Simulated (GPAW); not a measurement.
GaAs (P6_3mc), treated twice.

The structure is hexagonal, space group P6_3mc (No. 186). Conventional cell: a = 3.994 Å, b = 3.994 Å, c = 6.586 Å, α = 90.00°, β = 90.00°, γ = 120.00°. Nearest to Ga lie 4 As at 2.45 to 2.46 Å. Nearest to As lie 4 Ga at 2.45 to 2.46 Å. Farther neighbours are not listed.

```cif
data_structure
_symmetry_space_group_name_H-M 'P 1'
_symmetry_Int_Tables_number 1
_cell_length_a 3.9936
_cell_length_b 3.9936
_cell_length_c 6.5861
_cell_angle_alpha 90.000
_cell_angle_beta 90.000
_cell_angle_gamma 120.000
_cell_volume 90.97
loop_
_atom_site_label
_atom_site_type_symbol
_atom_site_fract_x
_atom_site_fract_y
_atom_site_fract_z
_atom_site_occupancy
Ga1 Ga 0.33333 0.66667 0.00000 1
Ga2 Ga 0.66667 0.33333 0.50000 1
As3 As 0.33333 0.66667 0.37402 1
As4 As 0.66667 0.33333 0.87402 1
```

The cell and positions are those that the Materials Project relaxed with its own functionals (PBE, PBE+U or r2SCAN), kept fixed. This is not the form that GaAs usually takes at ambient conditions.

The first (GPAW, G0W0 on LDA, PAW, 3×3×2 mesh, 206 bands, screening to 100 eV, Godby-Needs plasmon pole) moved the gap on the mesh from 0.31 eV to 1.50 eV.

Q: What gap does the second give (GPAW, G0W0 on LDA, PAW, 3×3×2 mesh, 206 bands, screening to 100 eV, full frequency, Hilbert transform)?

1.52 eV, that is +0.02 eV from the first. These two treatments agree here; that need not hold for other pole counts or grids.

These stock PAW sets were not made for GW; the filled d or f shell of As and Ga lies in the frozen core, which bears on start and correction.

In the G0W0 run levels were corrected at 1 k point alone, so a gap called «on the mesh» is the least over those, and an edge elsewhere would be missed.

Measured cost of this study's runs, whether or not they are used above (GPAW, LDA, GaAs, 4 atoms, k-mesh 3×3×2, cutoff 450 eV), all on 4 MPI ranks of Arm Neoverse V2, shared host:

| run | bands | screening cutoff | frequencies | wall time |
| --- | --- | --- | --- | --- |
| states at fixed density | 216 | – | – | 16 s |
| G0W0 | 206 | 100 eV | plasmon pole | 14 s |
| G0W0 | 206 | 100 eV | full frequency | 73 s |

Each time is that of one step. Some steps read the files of earlier runs, which need not all be listed here.

[Paths, hosts, dates, memory and timing lines, banners, echoed tables and standing remarks are left out of the program output.]

[Logs are printed without paths, hosts, clocks, repeated set-up lines and the standing remarks that a program may print on its own settings, such as how far it seeks lower states.]

[Runs of the session that timed out or met a known fault of the program may be left out.]

[Hosts, paths, dates, database ids (printed as entryN), source tags and the programs' standing remarks are cut or masked in the printed files.]
